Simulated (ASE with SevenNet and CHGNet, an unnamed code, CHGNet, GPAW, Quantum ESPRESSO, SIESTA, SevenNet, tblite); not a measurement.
# Void in P4S5 (90 atoms) in machine-learned potentials

Wanted: machine-learned potentials inputs and outputs for void in P4S5 (90 atoms), checked against a plane-wave reference.

Main program and level: ASE with SevenNet and CHGNet; the method is named at each step.

**1. The structure**

The cell holds 90 atoms: 40 P and 50 S. Its edges and angles: a = 19.167 Å, b = 10.966 Å, c = 13.226 Å, α = 90.0°, β = 115.6°, γ = 90.0°. It derives from P4S5 (P2_1/m (measured, COD)), repeated 3×1×2. P2_1/m (COD entry) P4S5 (cell 6.389, 10.97, 6.613, 90, 115.7, 90), 3 x 1 x 2 conventional cells, the 8 P, 10 S nearest the centre removed; not relaxed, displaced by a Gaussian of 0.02 Å. Then every atom was moved at random, 0.02 Å r.m.s. a Cartesian component. Nearest the centre at fractional (0.533, 0.525, 0.521): P50 at 4.50 Å, P51 at 4.58 Å, S53 at 4.81 Å, S43 at 4.87 Å, S54 at 4.93 Å, S10 at 4.98 Å, P81 at 5.01 Å, S57 at 5.08 Å.

The yardstick, on the same geometry:

```
method                 : Kohn-Sham DFT, PBE, PAW, plane waves (unnamed code); cutoff 420 eV, Γ point, fermi-dirac smearing of 0.05 eV; PAW set soft_2
r.m.s. force component : 0.6127 eV/Å
longest force          : 2.968 eV/Å
pressure               : 1.102 GPa
SCF cycles             : 19
time                   : 34 s on 4 threads of Intel Xeon 6975P-C (Granite Rapids), shared host
CPU time               : 2.1 min
```

**2. SevenNet l3i5 potential**

Method: machine-learned interatomic potential SevenNet l3i5, trained on PBE(+U) plane-wave data.

File run.py:

```python
import numpy as np
from ase.io import read
import mlip  # loads the published weights by name

atoms = read("structure.xyz")
atoms.calc = mlip.calc("7net-l3i5")
energy = atoms.get_potential_energy()
forces = atoms.get_forces()
print(f"energy {energy:.6f} eV")
print("forces (eV/A)")
for i, (a, f) in enumerate(zip(atoms, forces)):
    print(f"{i:4d} {a.symbol:2s} {f[0]:10.5f} {f[1]:10.5f} {f[2]:10.5f}")
stress = -atoms.get_stress(voigt=False) * 160.21766
print("stress (GPa, compression positive)")
for row in stress:
    print(" ".join(f"{x:10.4f}" for x in row))
```

File structure.xyz:

```xyz
90
Lattice="19.16700 0.00000 0.00000 0.00000 10.96600 0.00000 -5.72517 0.00000 11.92265" Properties=species:S:1:pos:R:3 pbc="T T T"
P 0.24854 1.61134 5.09729
P 3.31928 7.11233 0.83435
P 3.25048 9.38426 0.86308
P 0.24017 3.89260 5.12710
P 3.30686 2.71979 4.63898
P 0.10214 8.26277 1.35596
P 0.86187 2.72549 2.01147
P 2.66467 8.20882 3.96702
S -0.05529 1.16591 3.09440
S 3.59022 6.63147 2.92928
S 3.58926 9.86874 2.88099
S 0.01689 4.30021 3.04707
S 2.26202 1.15439 5.44937
S 1.29412 6.62281 0.49741
S 1.23612 9.79472 0.48609
S 2.29891 4.31479 5.45318
S 2.86129 2.77758 2.56766
S 0.55818 8.17000 3.40189
P -2.64914 1.61650 11.09379
P 0.43510 7.08524 6.79436
P 0.41512 9.33415 6.82119
P -2.64402 3.85828 11.11584
P 0.41209 2.69303 10.51447
P -2.69596 8.22395 7.28319
P -1.99790 2.79754 7.99807
P -0.17077 8.24972 9.90415
S -2.94824 1.16218 9.05990
S 0.71340 6.59386 8.81048
S 0.68105 9.80733 8.84911
S -2.89732 4.34506 9.07361
S -0.56517 1.15187 11.43597
S -1.65481 6.63268 6.43859
S -1.61054 9.80821 6.45576
S -0.59737 4.31797 11.45993
S 0.09263 2.74435 8.49703
S -2.22069 8.21156 9.47708
P 9.73737 7.10915 0.80597
P 9.68779 9.34610 0.90922
P 6.53952 8.21671 1.37683
P 7.23537 2.78175 2.04283
S 6.36441 1.14682 3.02835
S 9.98706 9.72333 2.89565
S 8.65659 1.15593 5.48275
S 7.70710 6.63191 0.46331
S 7.63353 9.80064 0.47881
S 9.28732 2.76815 2.52236
P 3.79780 1.58261 11.09951
P 3.75331 3.92221 11.13468
P 6.86601 2.74413 10.56514
P 4.38400 2.75916 7.98996
P 6.20876 8.19698 9.94969
S 3.49301 1.15198 8.99206
S 7.10183 9.78090 8.83588
S 3.46476 4.36326 9.08124
S 5.77490 1.15582 11.41200
S 5.81679 4.37072 11.43215
[... 30 atom lines left out ...]
S 11.15329 9.81128 6.42035
S 12.20414 4.30185 11.48974
S 12.83405 2.75433 8.42288
S 10.54139 8.27571 9.43451
```

Launch:

```console
> OMP_NUM_THREADS=1 python run.py > output.txt
```

What it wrote:

```text
energy -421.619537 eV
forces (eV/A)
   0 P    -0.47731    0.00331    0.49325
   1 P    -0.23572   -0.13192    0.20469
   2 P     0.41968    0.04201   -0.01947
   3 P    -0.03629    0.09603   -0.09382
   4 P     1.26758    0.03560   -0.16794
   5 P     0.31952   -0.55274   -0.18393
   6 P    -0.04151   -0.11663   -0.54220
   7 P     0.01281    0.27111   -0.28406
   8 S    -0.33503   -0.52197   -0.28064
   9 S     0.01960    0.11146   -0.13082
  10 S    -0.22982   -0.39618    0.25478
  11 S    -0.54297    0.67424    0.31330
  12 S     0.04782   -0.85721    0.48023
  13 S    -0.05957    0.18570   -0.04789
  14 S    -0.23206    0.34759   -0.19967
  15 S    -0.29825    0.77131    0.53457
  16 S     0.75918   -0.12001   -0.56038
  17 S     0.15046    0.07862    0.40622
  18 P     0.00362   -0.36616    0.08115
  19 P    -0.19227   -0.25614   -0.01605
  20 P     0.12125    0.18064   -0.24550
  21 P     0.10484    0.27359    0.24915
  22 P     1.25364    0.53014    0.87360
  23 P    -0.40218   -0.08528    0.48857
[...]
82 S     0.16377    0.25109   -0.49359
  83 S     0.11629   -0.12826   -0.93135
  84 S     0.45272    0.40413    0.30922
  85 S    -0.49274   -0.76520    0.22186
  86 S     0.84244   -0.22389    0.09958
  87 S    -0.44096    0.12716   -0.15998
  88 S    -0.12281   -0.02991    0.19266
  89 S     1.39492   -0.02416    0.50346
stress (GPa, compression positive)
    0.5266    -0.1275    -0.0651
   -0.1275     0.9223     0.2109
   -0.0651     0.2109     0.4998
```

Banners, paths, timers and routine set-up lines are dropped from the logs unmarked, and long logs keep their key lines alone; longer cuts are marked.

Numbers from this run, and their distance from the reference:

| Item | Value |
| --- | --- |
| r.m.s. force component | 0.5416 eV/Å |
| r.m.s. difference of force components | 218.4 meV/Å |
| longest difference of force vectors | 965.6 meV/Å |
| force difference over r.m.s. force | 35.64 % |
| slope of forces against the reference's | 0.8272 |
| correlation of force components | 0.9358 |
| pressure | 0.6496 GPa |
| pressure difference | -0.4525 GPa |

Length of the force difference by element (eV/Å):

```
element  atoms  mean  most
      P     40  0.38  0.97
      S     50  0.27  0.81
```

A closer look about P51, which bears the longest force: 10 atoms, nearest first, numbered in the order of the input, with positions taken from that point.

```
atom      x      y      z  distance (Å)  bonds     Fx     Fy  Fz (eV/Å)
 P51   0.00   0.00   0.00          0.00      2  -1.37   1.96      -2.10
 S53   0.89   1.58  -1.11          2.13      1  -0.67  -1.76       1.17
 S57  -2.08   0.02  -0.56          2.16      1   2.08  -0.33       1.01
 P63   0.99   0.02   3.34          3.49      3  -0.25   0.49       0.26
 S72   2.08   1.62   2.45          3.60      2   0.24   0.09      -0.05
 S71   2.08  -1.52   2.51          3.60      2  -0.24  -0.67      -0.46
 P37  -2.20  -1.09   2.78          3.71      2  -0.62   0.49      -0.08
 P38  -2.25   1.15   2.88          3.83      3  -0.30  -0.19       0.89
 S56  -0.39  -3.83   1.48          4.12      2   0.17  -0.34      -0.14
 S55  -0.43   3.92   1.46          4.21      2   0.73   0.01       0.11
```

Atoms are counted from 1 here, from 0 in the log.

Forces lie 36 % from the reference's.

**3. SevenNet 0 potential**

Method: machine-learned interatomic potential SevenNet 0, trained on PBE(+U) plane-wave data.

Changes to run.py since step 2:

```diff
@@ -5,3 +5,3 @@
 atoms = read("structure.xyz")
-atoms.calc = mlip.calc("7net-l3i5")
+atoms.calc = mlip.calc("7net-0")
 energy = atoms.get_potential_energy()
```

structure.xyz is that of step 2.

What it wrote:

```text
energy -424.811890 eV
forces (eV/A)
   0 P    -0.38873   -0.02796    0.32992
   1 P    -0.17089   -0.03023    0.15364
   2 P     0.29772   -0.04013    0.09809
   3 P    -0.16958    0.06640    0.02490
   4 P     0.87405    0.08749   -0.16694
   5 P     0.25868   -0.42098   -0.19881
   6 P     0.03735   -0.10638   -0.44398
   7 P     0.08913    0.17835   -0.22209
   8 S    -0.25904   -0.42710   -0.14721
   9 S    -0.02924    0.07007   -0.15863
  10 S    -0.18482   -0.30302    0.06214
  11 S    -0.36805    0.57072    0.16740
  12 S     0.03650   -0.74021    0.43921
  13 S     0.00722    0.20296    0.08282
  14 S    -0.11897    0.26341   -0.09340
  15 S    -0.14543    0.62002    0.42761
  16 S     0.52142   -0.04612   -0.36469
  17 S     0.17391    0.04182    0.20502
  18 P    -0.12583   -0.19245   -0.04509
  19 P    -0.02481   -0.18160    0.07724
  20 P     0.17658    0.09363   -0.15909
  21 P    -0.02091    0.13437    0.12302
  22 P     0.63821    0.41615    0.62726
  23 P    -0.21146   -0.05996    0.27781
[...]
82 S     0.33808    0.13226   -0.42830
  83 S    -0.01996   -0.12876   -0.95140
  84 S     0.32698    0.64258    0.36400
  85 S    -0.35376   -0.75154    0.17469
  86 S     1.22672   -0.10350    0.24422
  87 S    -0.36504    0.09081   -0.16981
  88 S    -0.25536   -0.23946    0.19775
  89 S     1.68295   -0.08759    0.64679
stress (GPa, compression positive)
   -0.1455    -0.2520    -0.2475
   -0.2520     0.8648     0.2016
   -0.2475     0.2016     0.3085
```

Against the reference:

| Item | Value |
| --- | --- |
| r.m.s. force component | 0.5196 eV/Å |
| r.m.s. difference of force components | 273.7 meV/Å |
| longest difference of force vectors | 1160 meV/Å |
| force difference over r.m.s. force | 44.67 % |
| slope of forces against the reference's | 0.7599 |
| correlation of force components | 0.8959 |
| pressure | 0.3426 GPa |
| pressure difference | -0.7595 GPa |

Against the first run (36 %), the force difference from the reference is 45 %.

**4. CHGNet r2SCAN potential**

Method: machine-learned interatomic potential CHGNet r2SCAN, trained on r2SCAN plane-wave data.

Changes to run.py since step 3:

```diff
@@ -5,3 +5,3 @@
 atoms = read("structure.xyz")
-atoms.calc = mlip.calc("7net-0")
+atoms.calc = mlip.calc("chgnet-r2scan")
 energy = atoms.get_potential_energy()
```

structure.xyz is that of step 3.

What it wrote:

```text
CHGNet vr2scan initialized with 412,525 parameters
CHGNet will run on cpu
energy -770.173889 eV
forces (eV/A)
   0 P    -0.02502   -0.01735    0.10701
   1 P     0.00496   -0.04337    0.14092
   2 P     0.08148   -0.02444    0.06751
   3 P     0.03349    0.07521   -0.05889
   4 P     0.28569    0.00540   -0.08100
   5 P     0.08411   -0.11502   -0.03880
   6 P    -0.00096   -0.08916   -0.14062
   7 P    -0.07159    0.07657   -0.15161
   8 S    -0.02788   -0.08625   -0.07973
   9 S    -0.06144    0.09623   -0.12083
  10 S    -0.10042   -0.14100    0.05003
  11 S    -0.07060    0.13614    0.16818
  12 S    -0.07337   -0.17665    0.09337
  13 S     0.01878    0.13112    0.09387
  14 S    -0.00888    0.00716    0.02994
  15 S    -0.14222    0.14931    0.08012
  16 S     0.15988   -0.01168   -0.00813
  17 S     0.20942    0.02677    0.01111
  18 P     0.10744   -0.09433   -0.00583
  19 P    -0.09660   -0.04392   -0.01305
  20 P     0.00077    0.02122    0.01413
  21 P     0.06888    0.07876   -0.02498
  22 P     0.11902    0.10459    0.08860
  23 P    -0.05239    0.00742    0.14809
[...]
82 S     0.14322    0.05930   -0.12718
  83 S    -0.13228    0.16711   -0.25919
  84 S    -0.07371   -0.04661    0.09492
  85 S    -0.20159   -0.06829   -0.03924
  86 S     0.93943   -0.11839    0.16438
  87 S    -0.13341   -0.05951   -0.07561
  88 S    -0.09630   -0.07003    0.11779
  89 S     1.14392   -0.06952    0.27377
stress (GPa, compression positive)
   -1.0098    -0.1513    -0.1540
   -0.1513    -0.3330     0.1609
   -0.1540     0.1609    -0.5740
```

Numbers from this run, and their distance from the reference:

| Quantity | Value |
| --- | --- |
| r.m.s. force component | 0.3075 eV/Å |
| r.m.s. difference of force components | 423.2 meV/Å |
| longest difference of force vectors | 1649 meV/Å |
| force difference over r.m.s. force | 69.07 % |
| slope of forces against the reference's | 0.3874 |
| correlation of force components | 0.7719 |
| pressure | -0.6389 GPa |
| pressure difference | -1.741 GPa |

Against the first run (36 %), the force difference from the reference is 69 %; this potential was trained at another functional than the reference's, which explains only part of so large a difference.

**5. Side by side**

Differences are against the plane-wave reference, forces as r.m.s. over components; share is that over the reference's r.m.s. force, slope the least-squares factor from reference forces to these. Total energies of different programs have different zeros and aren't compared.

```
                    run  Δ force, r.m.s. (meV/Å)  share (%)  slope  Δ pressure (GPa)  cores  CPU time  memory (GiB)
              reference                        -          -      -                 -      4   2.1 min           2.8
SevenNet l3i5 potential                      218       35.6  0.827            -0.453      1         -             -
   SevenNet 0 potential                      274       44.7  0.760            -0.759      1         -             -
CHGNet r2SCAN potential                      423       69.1  0.387             -1.74      1         -             -
```

CPU time is summed over cores on a shared host, where runs went side by side, so it is rough. Memory under MPI is the largest rank's times the ranks.

**6. Results**

```yaml
nearest_in_forces: SevenNet l3i5 potential, 36 %
```

Machine-learned potentials differ by 36 % (SevenNet l3i5 potential) to 69 % (CHGNet r2SCAN potential); they were trained on other programs' data, some at another functional. Among those trained on PBE data the slope goes as low as 0.76, with a correlation of 0.90, so directions differ as well as sizes. Machine-learned potentials mimic data converged in k, so the reference's own k-point error enters their differences. The runs have no spin polarisation, so any moments at edges, vacancies or dangling bonds can't form. The electronic-structure runs sample only Γ, in a cell whose shortest periodic width is 11 Å, which is coarse for a cell with partly filled levels.

[Also dropped from logs without a mark: logging warnings of Python, and SIESTA's first energy breakdown and zero terms.]

[Logs are printed without paths, hosts, clocks, repeated set-up lines and the standing remarks that a program may print on its own settings, such as how far it seeks lower states.]

[Hosts, paths, dates, database ids (printed as entryN), source tags and the programs' standing remarks are cut or masked in the printed files.]

[This study's Quantum ESPRESSO runs used version 7.5.]
